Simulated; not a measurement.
All by the program, LDA, independent particles, without spin-orbit coupling, without spin polarisation; meshes and broadenings differ.

Order these by Drude plasma energy along the first axis, lowest first.
A. Al2Cu (I4/mcm), 15.0 Å³ an atom
B. TiPt3 (Pm-3m), 14.8 Å³ an atom
C. Al (Fm-3m), 16.6 Å³ an atom
D. Al2Pt (Fm-3m), 17.2 Å³ an atom

B (2.67 eV), D (7.95 eV), A (8.68 eV), C (12.60 eV).

For reference: Al2Pt, a metal, with a Drude term, main peak of the conductivity above 1 eV at 8.42 eV; TiPt3, a metal, with a Drude term, main peak of the conductivity above 1 eV at 2.69 eV; Al2Cu, a metal, with a Drude term, main peak of the conductivity above 1 eV at 2.04 eV; Al, a metal, with a Drude term, main peak of the conductivity above 1 eV at 1.45 eV.

Wall times in the study that this comes from, which may hold more runs than are used here (cutoff 420 eV), on shared hosts:

| run | level | formula | atoms | k-mesh | dense mesh | hardware | wall time |
| --- | --- | --- | --- | --- | --- | --- | --- |
| SCF and bands | PBE | Al2Pt | 3 | 7×7×7 | – | 4 threads of Arm Neoverse V1 | 1.4 s |
| SCF and optical response | LDA | Al2Pt | 3 | 9×9×9 | 10×10×10 | 4 threads of Arm Neoverse V1 | 9.9 s |
| SCF and bands | LDA | TiPt3 | 4 | 6×6×6 | – | 4 threads of Intel Xeon at 2.50GHz (Skylake/Cascade Lake) | 3.8 s |
| SCF and optical response | LDA | TiPt3 | 4 | 8×8×8 | 10×10×10 | 4 threads of Intel Xeon at 2.50GHz (Skylake/Cascade Lake) | 2.1 min |
| SCF and bands | PBE | Al2Cu | 6 | 6×6×6 | – | 4 threads of AMD EPYC 9R14 (Zen 4) | 1.8 s |
| SCF and optical response | LDA | Al2Cu | 6 | 6×6×6 | 6×6×6 | 4 threads of AMD EPYC 9R14 (Zen 4) | 28 s |
| SCF and bands | PBE | Al | 1 | 9×9×9 | – | 4 threads of Intel Xeon Platinum 8375C at 2.90GHz (Ice Lake) | 1.6 s |
| SCF and optical response | LDA | Al | 1 | 12×12×12 | 14×14×14 | 4 threads of Intel Xeon Platinum 8375C at 2.90GHz (Ice Lake) | 4.3 s |
